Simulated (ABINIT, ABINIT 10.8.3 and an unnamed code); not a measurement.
## Do two plane-wave codes agree on Tellurium (P3_121, 3 atoms a cell)?

Aim: repeat a many-body step on Tellurium (P3_121, 3 atoms a cell) in a second program.

Program: ABINIT 10.8.3 and the unnamed code. Level of theory: PBE and many-body steps on it, plane waves. Results are calculated unless marked as measured.

The database entry behind the starting cell differs from later determinations by our own check (inner coordinate of an old entry), so it need not match the best structure at ambient conditions.

### 1. The structure

It takes space group P3_121 (No. 152, trigonal). The conventional cell has a = 4.454 Å, b = 4.454 Å, c = 5.924 Å, α = 90.00°, β = 90.00°, γ = 120.00°. Te has 2 Te at 2.86 Å nearest.

Coordinates:

```cif
data_structure
_symmetry_space_group_name_H-M 'P3_121'
_symmetry_Int_Tables_number 152
_cell_length_a 4.4540
_cell_length_b 4.4540
_cell_length_c 5.9240
_cell_angle_alpha 90.000
_cell_angle_beta 90.000
_cell_angle_gamma 120.000
_cell_volume 101.78
loop_
_atom_site_label
_atom_site_type_symbol
_atom_site_symmetry_multiplicity
_atom_site_Wyckoff_symbol
_atom_site_fract_x
_atom_site_fract_y
_atom_site_fract_z
_atom_site_occupancy
Te1 Te 3 a 0.26900 0.00000 0.33333 1
```

The cell and positions come from the Crystallography Open Database and are kept as given unless a step says otherwise. Spin-orbit coupling is left out unless a step names it.

### 2. Empty states on the mesh, 3×3×2 mesh, 474 bands

This step: ABINIT 10.8.3; DFT, PBE, plane waves, norm-conserving pseudopotentials.

The sums over transitions need many empty states on a uniform mesh; this step solves for them.

File run.abi:

```
acell 3*1.0 Angstrom
rprim 
  4.454000000025 -0.000000000006 0.000000000000
  -2.227000000008 3.857277148481 0.000000000000
  0.000000000000 0.000000000000 5.924000000000
ntypat 1
znucl 52
natom 3
typat 1 1 1
xred 
  0.269000000000 0.000000000000 0.333333333333
  0.000000000000 0.269000000000 0.666666666667
  0.731000000000 0.731000000000 -0.000000000000
pp_dirpath "pseudos"
pseudos "Te.upf"
ecut 39
ngkpt 3 3 2
nshiftk 1
shiftk 0 0 0
kptopt 1
chksymbreak 0
iscf -2
irdden 1
istwfk *1
nband 474
nbdbuf 42
tolwfr 1e-09
nstep 60
prtvol 0
indata_prefix "in"
outdata_prefix "out"
tmpdata_prefix "tmp"
```

The run is started by

```console
OMP_NUM_THREADS=1 mpirun -n 4 abinit run.abi > log
```

Numbers of over 12 decimals in the logs are rounded to 6 here.

Log:

```text
.Version 10.8.3 of ABINIT. v10.8.2 released Aug 2026.

 Symmetries : space group P3_1 2 1 (#152); Bravais hP (primitive hexag.)
[... echo of the input left out ...]
== DATASET  1 ==================================================================
-   mpi_nproc: 4, omp_nthreads: 1 (-1 if OMP is not activated)

--- !DatasetInfo
iteration_state: {dtset: 1, }
dimensions: {natom: 3, nkpt: 6, mband: 474, nsppol: 1, nspinor: 1, nspden: 1, mpw: 8029, }
cutoff_energies: {ecut:  39.0, pawecutdg:  -1.0, }
[...]
5.23013    5.23236    5.23236    5.23817    5.23818    5.25850    5.27290    5.27297
   5.29133    5.31969    5.32252    5.32792    5.32950    5.33166    5.33460    5.33987
   5.35224    5.35546
 prteigrs : prtvol=0 or 1, do not print more k-points.

== END DATASET(S) ==============================================================
================================================================================

 -outvars: echo values of variables after computation  --------
            nband         474
             nkpt           6
          spgroup         152
 [... the other variables as echoed above ...]

 Calculation completed.
```

It took 4 MPI ranks of Intel Xeon Platinum 8488C (Sapphire Rapids), shared host.

This step gave:

* gap: 0.1888 eV
* k of the valence top: 0.3333, 0.3333, 0.5
* k of the conduction bottom: 0.3333, 0.3333, 0.5
* least direct gap: 0.1888 eV
* k points computed: 6
* lowest point of the top converged band, above the valence top: 130.3224 eV

On this mesh the gap is 0.189 eV.

The density comes from a self-consistent run that is not shown.

### 3. Screening, 3×3×2 mesh, 197 bands, screening to 176.9 eV

The RPA dielectric matrix is built and inverted for each q.

This step: RPA screening on PBE, plane waves, norm-conserving pseudopotentials.

run.abi: that of step 2 with these lines changed.

```diff
@@ -21,10 +21,11 @@
 chksymbreak 0
-iscf -2
-irdden 1
 istwfk *1
-nband 474
-nbdbuf 42
-tolwfr 1e-09
-nstep 60
-prtvol 0
+occopt 1
+irdwfk 1
+optdriver 3
+nband 197
+ecuteps 6.5
+inclvkb 2
+awtr 1
+symchi 1
 indata_prefix "in"
```

Log:

```text
.Version 10.8.3 of ABINIT. v10.8.2 released Aug 2026.

 Symmetries : space group P3_1 2 1 (#152); Bravais hP (primitive hexag.)
[... echo of the input left out ...]
== DATASET  1 ==================================================================
-   mpi_nproc: 4, omp_nthreads: 1 (-1 if OMP is not activated)

--- !DatasetInfo
iteration_state: {dtset: 1, }
dimensions: {natom: 3, nkpt: 6, mband: 197, nsppol: 1, nspinor: 1, nspden: 1, mpw: 8029, }
cutoff_energies: {ecut:  39.0, pawecutdg:  -1.0, }
electrons: {nelect:   7.20000000E+01, charge:   0.00000000E+00, occopt:   1.00000000E+00, tsmear:   1.00000000E-02, }

 SCREENING: Calculation of the susceptibility and dielectric matrices

 Based on a program developped by R.W. Godby, V. Olevano, G. Onida, and L. Reining.
 Incorporated in ABINIT by V. Olevano, G.-M. Rignanese, and M. Torrent.
.Using double precision arithmetic ; gwpc =  8

[... cell and pseudopotentials left out ...]
--------------------------------------------------------------------------------

 ==== K-mesh for the wavefunctions ====
 Number of points in the irreducible wedge :     6
[... list of points left out ...]
 Together with  6 symmetry operations and time-reversal symmetry
 yields    18 points in the full Brillouin Zone.

 ==== Q-mesh for the screening function ====
 Number of points in the irreducible wedge :     6
[... list of points left out ...]
 Together with  6 symmetry operations and time-reversal symmetry
 yields    18 points in the full Brillouin Zone.

 setmesh: FFT mesh size selected  =    30x   30x   45
          total number of points  =        40500

 vcoul_init : cutoff-mode = AUXILIARY_FUNCTION
 q-points for optical limit:   1
     1)      0.000010    0.000020    0.000030

- screening: taking advantage of time-reversal symmetry
- Maximum band index for partially occupied states nbvw = 36
- Remaining bands to be divided among processors   nbcw = 161
- Number of bands treated by each node ~40

 Number of electrons calculated from density =   72.0000; Expected =   72.0000
 average of density, n =  0.104831
 r_s =    1.3157
 omega_plasma =   31.2321 [eV]

 calculating chi0 at frequencies [eV] :
  1    0.000000E+00    0.000000E+00
  2    0.000000E+00    3.123205E+01

--------------------------------------------------------------------------------
  q-point number  1        q = ( 0.000000, 0.000000, 0.000000) [r.l.u.]
--------------------------------------------------------------------------------
[... chi0 elements left out ...]
 For q-point:  0.000010 0.000020 0.000030
  dielectric constant =   1.32857E+03
  dielectric constant without local fields =   1.64459E+03

  Average fulfillment of the sum rule on Im[epsilon] for q-point    1 :     64.10  [%]
[... wings left out ...]
  q-point number  2        q = ( 0.333333, 0.000000, 0.000000) [r.l.u.]
--------------------------------------------------------------------------------
[... chi0 elements left out ...]
  Average fulfillment of the sum rule on Im[epsilon] for q-point    2 :     69.20  [%]

 [... 4 further q-points ...]
```

Hardware: 4 MPI ranks.

This step gave:

```yaml
eps_infinity_with_local_fields_on_this_mesh_along_the_program_s_q_direction: 1329
the_same_without_local_fields: 1645
plasma_frequency: 31.23 eV
plane_waves_in_the_screening_matrix: 529
```

Local fields lower ε∞ by 19 %. The value itself is an artefact of the mesh, where one narrow direct gap carries too much weight.

### 4. ABINIT, norm-conserving, Godby-Needs plasmon pole

The self-energy is evaluated for the states that the input lists, and the levels follow from it, in one-shot runs by the linearised quasiparticle equation.

This step: G0W0 on PBE, plane waves, norm-conserving pseudopotentials.

run.abi: that of step 3 with these lines changed.

```diff
@@ -24,8 +24,17 @@
 irdwfk 1
-optdriver 3
+optdriver 4
 nband 197
+gwcalctyp 0
+ecutsigx 39
+symsigma 1
+nkptgw 2
+kptgw 
+  0.3333333333 0.3333333333 0.5000000000
+  0.0000000000 0.0000000000 0.0000000000
+bdgw 
+  35 39
+  34 38
 ecuteps 6.5
-inclvkb 2
-awtr 1
-symchi 1
+irdscr 1
+ppmodel 1
 indata_prefix "in"
```

Log:

```text
.Version 10.8.3 of ABINIT. v10.8.2 released Aug 2026.

 Symmetries : space group P3_1 2 1 (#152); Bravais hP (primitive hexag.)
[... echo of the input left out ...]
== DATASET  1 ==================================================================
-   mpi_nproc: 4, omp_nthreads: 1 (-1 if OMP is not activated)

--- !DatasetInfo
iteration_state: {dtset: 1, }
dimensions: {natom: 3, nkpt: 6, mband: 197, nsppol: 1, nspinor: 1, nspden: 1, mpw: 8029, }
cutoff_energies: {ecut:  39.0, pawecutdg:  -1.0, }
electrons: {nelect:   7.20000000E+01, charge:   0.00000000E+00, occopt:   1.00000000E+00, tsmear:   1.00000000E-02, }

 SIGMA: Calculation of the GW corrections

 Based on a program developped by R.W. Godby, V. Olevano, G. Onida, and L. Reining.
 Incorporated in ABINIT by V. Olevano, G.-M. Rignanese, and M. Torrent.
.Using double precision arithmetic ; gwpc =  8

[... cell and pseudopotentials left out ...]
--------------------------------------------------------------------------------

 ==== K-mesh for the wavefunctions ====
 Number of points in the irreducible wedge :     6
[... list of points left out ...]
 Together with  6 symmetry operations and time-reversal symmetry
 yields    18 points in the full Brillouin Zone.

 ==== Q-mesh for screening function ====
 Number of points in the irreducible wedge :     6
[... list of points left out ...]
 Together with  6 symmetry operations and time-reversal symmetry
 yields    18 points in the full Brillouin Zone.

 vcoul_init : cutoff-mode = AUXILIARY_FUNCTION
 q-points for optical limit:   1
     1)      0.000010    0.000020    0.000030
 setmesh: FFT mesh size selected  =    45x   45x   72
          total number of points  =       145800

 Number of electrons calculated from density =   72.0000; Expected =   72.0000
 average of density, n =  0.104831
 r_s =    1.3157
 omega_plasma =   31.2321 [eV]

 === KS Band Gaps ===
  >>>> For spin  1
   Minimum direct gap =   0.1887 [eV], located at k-point      :   0.3333  0.3333  0.5000
   Fundamental gap    =   0.1887 [eV], Top of valence bands at :   0.3333  0.3333  0.5000
                                       Bottom of conduction at :   0.3333  0.3333  0.5000
 SIGMA fundamental parameters:
 PLASMON POLE MODEL  1
 number of plane-waves for SigmaX                 8029
 number of plane-waves for SigmaC and W            529
 number of plane-waves for wavefunctions          8029
 number of bands                                   197
 number of independent spin polarizations            1
 number of spinorial components                      1
 number of k-points in IBZ                           6
 number of q-points in IBZ                           6
 number of symmetry operations                       6
 number of k-points in BZ                           18
 number of q-points in BZ                           18
 number of frequencies for dSigma/dE                 9
 frequency step for dSigma/dE [eV]                0.25
 number of omega for Sigma on real axis              0
 max omega for Sigma on real axis  [eV]           0.00
 zcut for avoiding poles [eV]                     0.10

 EPSILON^-1 parameters (SCR file):
 dimension of the eps^-1 matrix on file            529
 dimension of the eps^-1 matrix used               529
 number of plane-waves for wavefunctions          8029
 number of bands                                   197
 number of q-points in IBZ                           6
 number of frequencies                               2
 number of real frequencies                          1
 number of imag frequencies                          1

 matrix elements of self-energy operator (all in [eV])

 Perturbative Calculation

--- !SelfEnergy_ee
iteration_state: {dtset: 1, }
kpoint     : [   0.333,    0.333,    0.500, ]
spin       : 1
KS_gap     :    0.189
QP_gap     :    0.439
Delta_QP_KS:    0.250
data: !SigmaeeData |
     Band     E0 <VxcDFT>   SigX SigC(E0)      Z dSigC/dE  Sig(E)    E-E0       E
       35   6.838 -13.348 -14.415   0.886   0.791  -0.265 -13.491  -0.143   6.695
       36   6.838 -13.348 -14.415   0.886   0.791  -0.265 -13.491  -0.143   6.695
       37   7.027 -12.763  -9.319  -3.308   0.793  -0.261 -12.656   0.107   7.134
       38   8.172 -12.773  -9.110  -3.524   0.792  -0.263 -12.662   0.110   8.283
       39   8.172 -12.773  -9.110  -3.524   0.792  -0.263 -12.662   0.110   8.283

--- !SelfEnergy_ee
iteration_state: {dtset: 1, }
kpoint     : [   0.000,    0.000,    0.000, ]
spin       : 1
KS_gap     :    1.864
QP_gap     :    2.246
Delta_QP_KS:    0.381
data: !SigmaeeData |
     Band     E0 <VxcDFT>   SigX SigC(E0)      Z dSigC/dE  Sig(E)    E-E0       E
       34   5.166 -12.255 -14.260   1.656   0.784  -0.276 -12.529  -0.274   4.892
       35   5.166 -12.255 -14.260   1.656   0.784  -0.276 -12.529  -0.274   4.892
       36   5.992 -12.551 -14.380   1.502   0.786  -0.272 -12.808  -0.257   5.735
       37   7.856 -13.090  -9.507  -3.425   0.788  -0.269 -12.965   0.124   7.980
       38   7.856 -13.090  -9.507  -3.425   0.788  -0.269 -12.965   0.124   7.980

== END DATASET(S) ==============================================================
================================================================================

 -outvars: echo values of variables after computation  --------
           etotal      0.0000000000E+00
            nband         197
             nkpt           6
          spgroup         152
 [... the other variables as echoed above ...]

 Calculation completed.
```

Numbers from this step:

```
G0W0 gap on the points computed              : 0.4390 eV
starting gap on the mesh                     : 0.1888 eV
k of the valence top                         : 0.3333, 0.3333, 0.5
k of the conduction bottom                   : 0.3333, 0.3333, 0.5
Z at the valence top                         : 0.791
Z at the conduction bottom                   : 0.793
least direct G0W0 gap on the computed points : 0.4390 eV
```

The gap on the mesh goes from 0.19 eV to 0.44 eV, a correction of +0.25 eV.

### 5. The unnamed code, norm-conserving, Godby-Needs plasmon pole

This step: unnamed code; G0W0 on PBE, plane waves, norm-conserving pseudopotentials.

Now the one-shot GW correction: screening in the RPA, then the self-energy of the levels asked for.

File input.yaml:

```yaml
crystal:
  lattice:
    - [4.454, 0.0, 0.0]
    - [-2.227, 3.8572771485, 0.0]
    - [0.0, 0.0, 5.924]
  atoms:
    - { symbol: Te, position: [0.269, 0.0, 0.3333333333] }
    - { symbol: Te, position: [0.0, 0.269, 0.6666666667] }
    - { symbol: Te, position: [0.731, 0.731, 0.0] }
kpoints:
  mp_grid: { grid: [3, 3, 2] }
hamiltonian:
  xc: pbe
  pseudopotentials: { kind: nc, accuracy: stringent }
scf:
  occupations: { method: fixed }
gw:
  n_empty_bands: 161
  ecut_chi: 176.87
  qp_bands: [v2, c2]
  qp_kpoints: [[0.3333333333333, 0.3333333333333, 0.5], [0.0, 0.0, 0.0]]
  screening: { model: godby_needs }
  pair_densities: pseudo
  plasmon_pole_fit_frequency: 31.2321
basis:
  ecutwfc: 1061.24
```

The run is started by

```console
dft run input.yaml --threads 4 --pin off --max-ram 14745MiB --backend cpu --events-out ev --progress --plain --runs-dir out
```

Log:

```text
Warning: basis.ecutwfc = 1061.24 eV is below the records' recommended 1450 eV, and the density's cutoff is lower with it unless basis.ecutrho_ratio is high enough to keep the records' density cutoff: compare with a run at a higher cutoff
Engine: dft, x86_64-unknown-linux-gnu
Pseudopotentials: kind: nc
Pseudopotential: Te, nc, valence charge 24, recommended cutoff 1450 eV (normal), Te.nc.paw (PseudoDojo's, or run here from an input of PseudoDojo's; its table is named by hamiltonian.pseudopotentials.accuracy)
Functional definition: PBE
  parameter kappa = 0.804
  parameter beta = 0.066725
  exchange = pbe_x(kappa = kappa, mu = beta*pi^2/3)
  correlation = pbe_c(beta = beta)
Crystal: 3 atoms, lattice volume = 101.776 Å³
Basis set: ecut = 1061.24 eV, 8029 PW (Γ)
Bands: 44, of which v1, the nominal top of the filled ones, is band 36 counted from 1 (35 counted from 0)
Symmetry: 6 space group operations
Space group: P3121 (ITA 152), of the structure as read, at distance tolerance 4.7e-5 Å
k-points: 6 of 18 (time reversal used)
Non-local potential: Te, projectors of the file, l = 0: 2, l = 1: 2, l = 2: 2, l = 3: 2
Initial density: superposition of atomic densities (chi_scale 0.1, normalization cell)
Initial wavefunctions: pseudopotential atomic-orbital guess
Functional: x = pbe(κ = 0.804, μ = 0.219515), c = pbe(β = 0.066725)
SCF iter   1: F=—  HF=-22897.038255 eV  |F-HF|=—  |Δ(HF+E_count)|=         —  Δρ=2.12e-2  dr2=2.30e-1  ethr=3.10e-3  ⟨swp⟩=6.0  Hψ=839  notcnv=0  defer=33
preconditioner: auto → Resta (q_TF=auto, 2.575 Å⁻¹)  ε∞=3.3  [insulator: Δε(μ)=0.246 eV  Ē_g=10.316 eV  n_scr=22 (ndim 8)  ℏωp=15.6 eV  f_vac=0.071  ε∞_Penn≈3.3]
SCF iter   2: F=—  HF=-22897.033711 eV  |F-HF|=—  |Δ(HF+E_count)|=   4.54e-3  Δρ=1.14e-2  dr2=6.89e-2  ethr=3.20e-4  ⟨swp⟩=2.2  Hψ=517  notcnv=0  defer=34
SCF iter   3: F=—  HF=-22897.034028 eV  |F-HF|=—  |Δ(HF+E_count)|=   3.18e-4  Δρ=1.71e-3  dr2=2.20e-3  ethr=9.57e-5  ⟨swp⟩=2.3  Hψ=462  notcnv=0  defer=34
SCF iter   4: F=—  HF=-22897.034347 eV  |F-HF|=—  |Δ(HF+E_count)|=   3.19e-4  Δρ=3.96e-4  dr2=1.03e-4  ethr=3.06e-6  ⟨swp⟩=3.0  Hψ=479  notcnv=0  defer=34
SCF iter   5: F=—  HF=-22897.034482 eV  |F-HF|=—  |Δ(HF+E_count)|=   1.36e-4  Δρ=9.95e-5  dr2=1.18e-5  ethr=1.43e-7  ⟨swp⟩=2.0  Hψ=434  notcnv=0  defer=34
SCF iter   6: F=—  HF=-22897.034501 eV  |F-HF|=—  |Δ(HF+E_count)|=   1.89e-5  Δρ=2.21e-5  dr2=4.70e-7  ethr=1.64e-8  ⟨swp⟩=2.0  Hψ=393  notcnv=0  defer=34
SCF iter   7: F=-22897.034502 eV  HF=-22897.034502 eV  |F-HF|=1.56e-8  |Δ(HF+E_count)|=   9.66e-7  Δρ=7.70e-6  dr2=3.10e-8  ethr=1.39e-10  ⟨swp⟩=15.0  Hψ=1505  notcnv=0
SCF 1 converged in 7 iterations: F = -22897.034502 eV  dr2 = 3.10e-8
NSCF: frozen V_eff on 6 k-points
G₀W₀ screening: q 1/6
[... further progress lines ...]
NSCF: frozen V_eff on 1 k-points
NSCF: frozen V_eff on 1 k-points
SCF converged after 7 iterations
Free energy (F): -22897.034502 eV
Harris-Foulkes:  -22897.034502 eV  (|F-HF|=1.56e-8)
Internal energy: -22897.034502 eV  (E = F + TS)
E sigma→0 (E₀):  -22897.034502 eV
Fermi energy:    10.288130 eV
--- Per-component energies (eV) ---
  E_band       = -3418.716214
  E_kinetic    = 7720.005496
  E_local      = -23815.935469  (includes V_loc(G=0)·N_el)
  E_nonlocal   = -1161.010761
  E_hartree    = 8111.140031
  E_xc         = -2950.572018
  E_vxc        = -2384.043066  (∫ρ·V_xc dr)
  E_ewald      = -10800.661782
  E_smearing   = -0.000000  (= −TS)
  E_closure    = 0.000000  (closes the sum)
  Σ components = -22897.034502   (vs F -22897.034502, Δ=0.00e0)
--- Band table (eV; the first three rows and the last of 6) ---
  k-point 0: bands = [... 32 lower, 7.5367, 8.6167, 8.6167, 9.4430, 11.3031, 11.3031, 11.8928, 15.2999, ... 4 higher]
  k-point 1: bands = [... 32 lower, 7.6207, 8.9704, 9.2636, 9.2636, 10.7589, 10.7801, 10.7801, 14.3335, ... 4 higher]
  k-point 2: bands = [... 32 lower, 6.6874, 7.9231, 9.3316, 9.4855, 11.1323, 11.2918, 13.0471, 13.6344, ... 4 higher]
  k-point 5: bands = [... 32 lower, 5.2737, 9.3313, 10.2881, 10.2881, 10.4753, 11.6164, 11.6164, 16.2277, ... 4 higher]
--- G₀W₀: ω_p = 31.2321 eV, 18 q-points, 161 empty bands' worth ---
  eigenvalues of the whole cell's RPA ε∞ on this k-mesh (on a slab, of 1 + 4πα/V) = 89.2381, 2051.5997, 2051.5997; static W/v taken at q = 0 is -0.000694
  GN-PPA: 2052930/5347963 pairs with Re ω̃² < 0 across q-mesh
  bands read: the sum over 197 bands ends inside a degenerate multiplet in 3 slots, whose members it reads at an even weight; the widest, k=0: bands 197 to 198 (counted from 1) at 1/2 each
    ik  band        ε_KS         Σx   Σc(E_QP)       V_xc       Z   E_QP_lin       E_QP  E_QP is
     0    35      8.6167   -14.5099     1.8965   -12.2508  0.7814     8.2533     8.2541  root
     0    36      9.4430   -14.6277     1.7343   -12.5448  0.7831     9.0937     9.0944  root
     0    37     11.3031    -9.5174    -3.5472   -13.0890  0.7849    11.3275    11.3275  root
     0    38     11.3031    -9.5174    -3.5472   -13.0890  0.7849    11.3275    11.3275  root
     5    35     10.2881   -14.6664     1.0859   -13.3417  0.7878    10.0491    10.0494  root
     5    36     10.2881   -14.6664     1.0859   -13.3417  0.7878    10.0491    10.0494  root
     5    37     10.4753    -9.3289    -3.4327   -12.7641  0.7897    10.4778    10.4778  root
     5    38     11.6164    -9.1222    -3.6344   -12.7724  0.7883    11.6322    11.6322  root
```

Run time: 21 s. Hardware: 4 threads; peak memory 1.8 GiB; 83 s of CPU time.

In the SCF lines HF is the Harris–Foulkes energy and dr2 the Hartree energy of the density residual, in eV; the loop may stop once dr2 is under the threshold and the program's other checks hold. Hψ counts applications of the Hamiltonian.

This step gave:

| Quantity | Value |
| --- | --- |
| G0W0 gap on the points computed | 0.4284 eV |
| starting gap on the mesh | 0.1871 eV |
| Z at the valence top | 0.7878 |
| Z at the conduction bottom | 0.7897 |
| k of the valence top | 0.3333, 0.3333, -0.5 |
| k of the conduction bottom | 0.3333, 0.3333, -0.5 |
| gap by the linearised equation | 0.4287 eV |

Against G0W0 in ABINIT (3×3×2 mesh, 197 bands, screening to 176.9 eV, Godby-Needs plasmon pole), the gap moves by −0.011 eV.

[end of part 1 of 2]

[Paths, hosts, dates, memory and timing lines, banners, echoed tables and standing remarks are left out of the program output.]

[Logs are printed without paths, hosts, clocks, repeated set-up lines and the standing remarks that a program may print on its own settings, such as how far it seeks lower states.]

[Runs of the session that timed out or met a known fault of the program may be left out.]

[Hosts, paths, dates, database ids (printed as entryN), source tags and the programs' standing remarks are cut or masked in the printed files.]

[G0W0 gaps are taken among the corrected bands and points alone; a level outside them can change the order at an edge.]

[Where the unnamed code stands beside ABINIT at settings called matched, ABINIT's density can come from a denser mesh and the files from another edition; pairs whose starting gaps differed by over 0.03 eV were left out, so agreement reads better than it is.]
